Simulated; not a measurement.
# Charge state −1 of H_i (antibonding, by P) in BP (F-43m)

How does the lattice of BP (F-43m) respond to H_i (antibonding, by P) at charge −1, and which states lie at the filling edge? The model is a cell of 54 host atoms with 1 H put in.

Program: an electronic-structure code. Level of theory: plane-wave PAW DFT, r2SCAN and PBEsol; relaxation and single points of a defect supercell at fixed charge in a uniform background. Results are calculated unless marked as measured.

This is a report of a sequence of runs, with most program output left out.

### Step 1. The starting structure

The cell holds 55 atoms: 27 B, 27 P and 1 H. Its edges and angles: a = 9.623 Å, b = 9.623 Å, c = 9.623 Å, α = 60.0°, β = 60.0°, γ = 60.0°. It derives from BP (space group F-43m). Nearest the centre at fractional (0.189, 0.523, 0.523): H55 at 0.00 Å, P10 at 1.43 Å, B17 at 2.01 Å, B29 at 2.01 Å, B33 at 2.01 Å, P46 at 2.20 Å, P4 at 2.20 Å, P8 at 2.20 Å. The cell carries charge −1.

Known beforehand: the electronic dielectric constant, 9.31, and the static one, 9.42, computed on the host (DFPT, PBEsol, on the r2SCAN cell), and a cell off the functional's own equilibrium shifts the ionic part.

The cell's shortest repeat is 9.6 Å.

### Step 2. Geometry, r2SCAN

Each atom starts 0.05 Å or so off its site in a random direction: a symmetric start keeps its symmetry, and would miss off-centre moves and Jahn–Teller distortions. Forces are taken on a 2×2×2 shifted mesh. The cell holds 1 electron more than the neutral one, with a uniform background that keeps it neutral on the whole.

qm1.relax/input.yaml reads:

```yaml
crystal:
  lattice:
    - [0.0, 6.8048027, 6.8048027]
    - [6.8048027, 0.0, 6.8048027]
    - [6.8048027, 6.8048027, 0.0]
  atoms:
    - { symbol: B, position: [0.0, 0.0, 0.0] }
    - { symbol: P, position: [0.25, 0.25, 0.25] }
    - { symbol: B, position: [0.0, 0.0, 0.33333333] }
    - { symbol: P, position: [0.25, 0.25, 0.58333333] }
    - { symbol: B, position: [0.0, 0.0, 0.66666667] }
    - { symbol: P, position: [0.25, 0.25, 0.91666667] }
    - { symbol: B, position: [0.0, 0.33333333, 0.0] }
    - { symbol: P, position: [0.25, 0.58333333, 0.25] }
    - { symbol: B, position: [0.0, 0.33333333, 0.33333333] }
    - { symbol: P, position: [0.25, 0.58333333, 0.58333333] }
    - { symbol: B, position: [0.0, 0.33333333, 0.66666667] }
    - { symbol: P, position: [0.25, 0.58333333, 0.91666667] }
    - { symbol: B, position: [0.0, 0.66666667, 0.0] }
    - { symbol: P, position: [0.25, 0.91666667, 0.25] }
    - { symbol: B, position: [0.0, 0.66666667, 0.33333333] }
    - { symbol: P, position: [0.25, 0.91666667, 0.58333333] }
    - { symbol: B, position: [0.0, 0.66666667, 0.66666667] }
    - { symbol: P, position: [0.25, 0.91666667, 0.91666667] }
    - { symbol: B, position: [0.33333333, 0.0, 0.0] }
    - { symbol: P, position: [0.58333333, 0.25, 0.25] }
    - { symbol: B, position: [0.33333333, 0.0, 0.33333333] }
    - { symbol: P, position: [0.58333333, 0.25, 0.58333333] }
    - { symbol: B, position: [0.33333333, 0.0, 0.66666667] }
    - { symbol: P, position: [0.58333333, 0.25, 0.91666667] }
    - { symbol: B, position: [0.33333333, 0.33333333, 0.0] }
    - { symbol: P, position: [0.58333333, 0.58333333, 0.25] }
    - { symbol: B, position: [0.33333333, 0.33333333, 0.33333333] }
    - { symbol: P, position: [0.58333333, 0.58333333, 0.58333333] }
    - { symbol: B, position: [0.33333333, 0.33333333, 0.66666667] }
    - { symbol: P, position: [0.58333333, 0.58333333, 0.91666667] }
    - { symbol: B, position: [0.33333333, 0.66666667, 0.0] }
    - { symbol: P, position: [0.58333333, 0.91666667, 0.25] }
    - { symbol: B, position: [0.33333333, 0.66666667, 0.33333333] }
    - { symbol: P, position: [0.58333333, 0.91666667, 0.58333333] }
    - { symbol: B, position: [0.33333333, 0.66666667, 0.66666667] }
    - { symbol: P, position: [0.58333333, 0.91666667, 0.91666667] }
    - { symbol: B, position: [0.66666667, 0.0, 0.0] }
    - { symbol: P, position: [0.91666667, 0.25, 0.25] }
    - { symbol: B, position: [0.66666667, 0.0, 0.33333333] }
    - { symbol: P, position: [0.91666667, 0.25, 0.58333333] }
    - { symbol: B, position: [0.66666667, 0.0, 0.66666667] }
    - { symbol: P, position: [0.91666667, 0.25, 0.91666667] }
    - { symbol: B, position: [0.66666667, 0.33333333, 0.0] }
    - { symbol: P, position: [0.91666667, 0.58333333, 0.25] }
    - { symbol: B, position: [0.66666667, 0.33333333, 0.33333333] }
    - { symbol: P, position: [0.91666667, 0.58333333, 0.58333333] }
    - { symbol: B, position: [0.66666667, 0.33333333, 0.66666667] }
    - { symbol: P, position: [0.91666667, 0.58333333, 0.91666667] }
    - { symbol: B, position: [0.66666667, 0.66666667, 0.0] }
    - { symbol: P, position: [0.91666667, 0.91666667, 0.25] }
    - { symbol: B, position: [0.66666667, 0.66666667, 0.33333333] }
    - { symbol: P, position: [0.91666667, 0.91666667, 0.58333333] }
    - { symbol: B, position: [0.66666667, 0.66666667, 0.66666667] }
    - { symbol: P, position: [0.91666667, 0.91666667, 0.91666667] }
    - { symbol: H, position: [0.189277, 0.522611, 0.522611] }
  host:
    repeats: [3, 3, 3]
    atoms:
      - { symbol: B, position: [0.0, 0.0, 0.0] }
      - { symbol: P, position: [0.75, 0.75, 0.75] }
total_charge: -1
basis:
  ecutwfc: 500
  xc_grid: 2
hamiltonian:
  xc: r2scan
kpoints:
  mp_grid: { grid: [2, 2, 2], shift: [0.5, 0.5, 0.5] }
scf:
  occupations: { method: fixed }
  max_iter: 60
output:
  forces: true
  charged_corrections:
    epsilon: 9.31
    static_epsilon: 9.42
    defect_position: [0.189277, 0.522611, 0.522611]
relax:
  f_tol: 0.02
  max_steps: 80
  random_displacement: { amplitude: 0.05, seed: 8336 }
checkpoint:
  write: "../qm1.relax.run"
  compress: false
  write_wavefunctions: true
  write_every: 100000
```

On the command line:

```bash
$ dft run input.yaml --threads 4 --pin off --max-ram 7536MiB --backend cpu --events-out ev --progress --plain --runs-dir out
```

The job ended after 2.6 min (4 threads of Arm Neoverse V1, shared host; peak memory 3 GiB; 10 min of CPU time).

Relaxation path:

```
step  energy less that of the first step (eV)  largest force component (eV/Å)
   1                                   0.0000                          1.9611
   2                                  -1.6833                          1.2815
   3                                  -2.2042                          0.2286
   4                                  -2.2429                          0.0582
   5                                  -2.2435                          0.0351
   6                                  -2.2440                          0.0128
```

The atoms that moved most (Å, from the sites as typed, ahead of the random displacement, the mean shift of all atoms taken out):

```
atom      dx      dy      dz  length
 H55  -0.303  -0.304  -0.303   0.526
  P4   0.031  -0.019   0.031   0.047
  P8   0.030   0.031  -0.019   0.047
 P46  -0.019   0.031   0.030   0.047
 P10  -0.021  -0.021  -0.021   0.036
 B29   0.006   0.031   0.006   0.032
 B17   0.031   0.006   0.005   0.032
 B33   0.005   0.006   0.031   0.032
```

The largest force component ends at 0.0128 eV/Å, within the tolerance of 0.02 eV/Å. The energy fell by 2.24 eV, counted from the randomly displaced start.

Neighbours of H55 at the end:

```
atom  distance (Å)
  P8         1.920
 P46         1.921
  P4         1.921
 P10         1.921
 B15         2.290
 B27         2.291
 B11         2.291
 B33         2.294
 B17         2.295
 B29         2.295
```

### Step 3. Single point

This run also reports how far each state near the gap is spread.

qm1.point/input.yaml reads:

```yaml
crystal:
  checkpoint: "../qm1.relax.run"
  host: checkpoint
total_charge: -1
basis:
  ecutwfc: 500
  xc_grid: 2
hamiltonian:
  xc: r2scan
kpoints:
  mp_grid: { grid: [2, 2, 2], shift: [0.5, 0.5, 0.5] }
scf:
  occupations: { method: fixed }
  max_iter: 60
output:
  forces: true
  eigenvalues: true
  charged_corrections:
    epsilon: 9.31
    static_epsilon: 9.42
    defect_position: [0.189277, 0.522611, 0.522611]
  eigenstates: { localisation: true }
  populations: true
  band_densities: [{ bands: [v1, v1] }, { bands: [c1, c1] }]
  write_density: true
  write_potential: true
  volumetric_format: npy
checkpoint:
  read: "../qm1.relax.run"
  write: "../qm1.point.run"
  compress: false
  write_wavefunctions: false
  write_every: 100000
```

Run time: 28 s. Hardware: 4 threads; peak memory 2.6 GiB.

States next to the filling edge at the first k-point, on the run's own zero (eigenstates.tsv). The participation number counts the atoms that a state is spread over, of 55; bands count from 0.

```
spin  band  energy (eV)  occupation  participation  largest share on  share
both   103        8.073        2.00           52.9               B31   0.03
both   104        8.074        2.00           53.0               B23   0.03
both   105        8.255        2.00           52.2               B35   0.04
both   106        9.036        2.00           52.9               B31   0.03
both   107        9.037        2.00           52.9               B23   0.03
both   108        9.239        2.00            9.6               H55   0.29
both   109       11.059        0.00           53.7               P38   0.02
both   110       11.059        0.00           53.7               P38   0.02
both   111       11.188        0.00           51.0               P38   0.03
both   112       11.406        0.00           50.8               P24   0.03
both   113       11.406        0.00           50.8               P32   0.03
```

Under r2SCAN at the first k-point of a 2×2×2 shifted mesh, the highest filled state is spread over 10 of 55 atoms, and the lowest empty one, 1.82 eV above it, is spread over 54 of 55 atoms.

Löwdin populations of the atoms near the centre, and their excess over far atoms of the same element, which can also hold differences between inequivalent host sites (the log counts sites from 0):

```
atom  distance from the centre (Å)  electrons  excess
 H55                          0.52      1.221       -
 P10                          1.40      4.227  -0.033
 B29                          2.04      3.705   0.006
 B17                          2.04      3.705   0.005
 B33                          2.04      3.705   0.005
  P4                          2.15      4.230  -0.030
 P46                          2.15      4.230  -0.030
  P8                          2.15      4.230  -0.030
```

Smooth density of the highest filled band in the ac plane at fractional y = 0.523, through the centre, with atoms of H within 0.45 Å of it.

Ten steps, logarithmic in the rise over the least value, from '0' (0.00 Å⁻³) to '9' (0.59 Å⁻³), each cell a mean:
```
000000000000000000000000000
000000000000000000000000000
000000000000000000000000000
000000000000000000000000000
000000000000000000000000000
001100000000000000001000000
111111001110000000011100111
100012210110000000001100222
001111221010000000000100221
134542112100000000000000221
146776312210000000000000121
036898621210000000000000121
014799741111000000000000011
101467641011000000000000001
000134430011000000000000000
000001210011000000000000000
000111111211000000000000000
000012222211000000000000000
000001111110000000000000000
000000000000000000000000000
000000000110000000000000000
000000000111000000000000000
000000000011000000000000000
000000000000000000000000000
```
Columns run along a (9.6 Å), rows up along c (9.6 Å). Atoms in or near the plane, at fractional coordinates: H at (0.17, 0.50).

Smooth density of the lowest empty band in the ac plane at fractional y = 0.523, through the centre, with atoms of H within 0.45 Å of it.

Ten steps, logarithmic in the rise over the least value, from '_' (0.05 × 1e-2 Å⁻³) to '@' (3.57 × 1e-2 Å⁻³), each cell a mean:
```
------==++**++--::::::----==++++--::......--==++++==--
++======++****====++======++**++--======----++****====
**++++++++******++****++++++****++++++++====++********
++++++++++++++++++******++++++++++++++++++++++++++**++
==++++++++++++====++++****++++++==========++==========
--====++++++====--==++++****++++==------==========--::
::--==++++**++------==++++****++==::::--==========--::
..::--==++****==::::--====++****==::..::----======--::
::::::--==****++--::::--==++++++==::..::--------::::::
======++==++++++++++======++****======----==========--
==++**####++++++****++====++********++++======++++**++
==--**%%@@%%++==++****++++++++******++++++++++++++++++
==::--##@@@@**==--++++++++++++++====++++++++++++==++++
==--..--**##**==::--====++++++====--====++++++++======
====--::--==++==::::--====++++++==------====++++++==--
--==============::..::--==++****==--::::::--++****==--
----====++**++--::::::::--++**++==--::::::--==++++--::
++======++****--::------==++****========--==++****====
**++++==++++++==--========++******++++++++++++**##**++
++++++++++++====----======++++++++++++++++++++******++
==++++++++++====----======++======----==++++++++++==--
--==++++++++==------======++++==--::::--==++++++==--::
::--==++++++==--::::----==++++++--..__::--==++++++--::
::----==++++++--....::----==++++==..____..--==++++==::
```
Columns run along a (9.6 Å), rows up along c (9.6 Å). Atoms in or near the plane, at fractional coordinates: H at (0.17, 0.50).

Electrostatic potential energy in the ac plane at fractional y = 0.523, through the centre, with atoms of H within 0.45 Å of it. With pseudopotentials it is smooth inside the atoms' cores, unlike the true potential.

Values in eV, 13 rows by 16 columns, each cell a mean:
```
  1  10   8 -16 -35  -9   9  10  -5 -34 -20   6  11   3 -28 -30
 -4   9  11   4 -14 -11   6  11   8  -8 -16   3  11  10  -1 -17
  8  11  11  11  10   8  10  11  11  10   8   9  11  11  11   9
 10  11   9   5   8  10  10  10   6   5  10  10  11   8   5   9
  5  11   6 -18 -24   1  10   9  -6 -28 -10   9  11   3 -24 -20
 -9   8   7  -5 -29 -16   7  11   4 -20 -24   2  11   9 -11 -31
  5   9 -11   1   5   4   9  11  11   8   4   7  11  11  10   4
 10  11   9   6  10  10  11  11   9   9  10  10  11   9   9  10
  9  11   6 -13 -15   5  10   9  -3 -16   1  10  10   3 -15  -6
 -4  10   9 -11 -35 -15   8  10  -1 -30 -26   4  11   6 -22 -34
  1   9  11   9   0  -1   8  11  10   2  -5   4  10  11   6  -5
 10  11  11  10  11  10  11  11  10  11  10  10  11  10  10  10
 10  10   8  -2   0   9  10   9   1  -2   7  10  10   5  -4   4
```
Columns run along a (9.6 Å; values clipped at the 3rd and 97th percentile), rows up along c (9.6 Å). Atoms in or near the plane, at fractional coordinates: H at (0.17, 0.50).

### Step 4. Single point, PBEsol

PBEsol on the same structure is run to see how far the result rests on the functional, though not on the errors that semilocal functionals share.

qm1.pbesol/input.yaml reads:

```yaml
crystal:
  checkpoint: "../qm1.relax.run"
  host: checkpoint
total_charge: -1
basis:
  ecutwfc: 420
  xc_grid: 2
hamiltonian:
  xc: pbesol
kpoints:
  mp_grid: { grid: [2, 2, 2], shift: [0.5, 0.5, 0.5] }
scf:
  occupations: { method: fermi_dirac, width: 0.01 }
  max_iter: 60
output:
  forces: true
  eigenvalues: true
  charged_corrections:
    epsilon: 9.31
    static_epsilon: 9.42
    defect_position: [0.189277, 0.522611, 0.522611]
checkpoint:
  write: "../qm1.pbesol.run"
  compress: false
  write_wavefunctions: false
  write_every: 100000
```

Elapsed: 20 s, on 4 threads; peak memory 2.1 GiB.

Under PBEsol at a 2×2×2 shifted mesh the largest force component on this structure is 0.04 eV/Å. Filled and empty levels lie 1.09 eV apart, against 1.35 eV under r2SCAN at the same k-points.

From the caveats of place-levels on the r2SCAN run of this state at a 2×2×2 shifted mesh, each cut to its opening words:

- charge −1: its alignment with the host at atomic sites is doubtful: the mean over the far sites moves by +0.0536 eV from their farther parts to their nearer, more than [...]

### Step 5. Outcome

```
charge                                                                 : −1
total moment                                                           : none, the run has no spin polarisation
energy gained in the first finished relaxation of this state as set up : 2.24 eV, from the start as set up
largest displacement from the places given at the start (r2SCAN)       : 0.53 Å
neighbours of H55 (r2SCAN)                                             : P 1.92, P 1.92, P 1.92, P 1.92, B 2.29, B 2.29, B 2.29, B 2.29, B 2.29, B 2.30 Å
correction by place-levels, image charge and alignment (r2SCAN)        : 0.21 eV
highest filled state at the first k-point                              : spread over 10 of 55 atoms
lowest empty state at the first k-point                                : 1.82 eV above it, spread over 54 of 55 atoms
```

In words: At charge −1 the cell relaxes by 2.24 eV from its start (a figure that depends in part on that start) in its first finished relaxation; after the last one (r2SCAN) atoms stand up to 0.53 Å from the places given at the start; at the first k-point the highest filled state is spread over 10 of 55 atoms and the lowest empty one lies 1.82 eV above it. place-levels (r2SCAN) holds charge −1 at 0 μB, and puts (0/−1) at 0.69 eV (no change of the lowest state) above the valence top, with a gap of 1.41 eV. The energy fell by 2.244 eV from the randomly displaced start; against the sites as typed, H55 ends farthest off, by 0.53 Å, once the mean shift is taken out. Against a neutral run at the same places, place-levels reads the difference in charge as narrow (1.24 Å where it is widest against the cell, wide from 1.36 Å); the carrier so read can be that of either run. Keep in mind: r2SCAN makes the gap too small and tends to spread out bound carriers.

[Logs are printed without paths, hosts, clocks, repeated set-up lines and the standing remarks that a program may print on its own settings, such as how far it seeks lower states.]

[Hosts, paths, dates, database ids (printed as entryN), source tags and the programs' standing remarks are cut or masked in the printed files.]

[A defect's name tells the site on which it was built; relaxed atoms can leave that site.]

[For some hosts the program warned that the k-mesh of the response run may be too coarse for force constants and the static dielectric constant; such warnings are not shown here.]
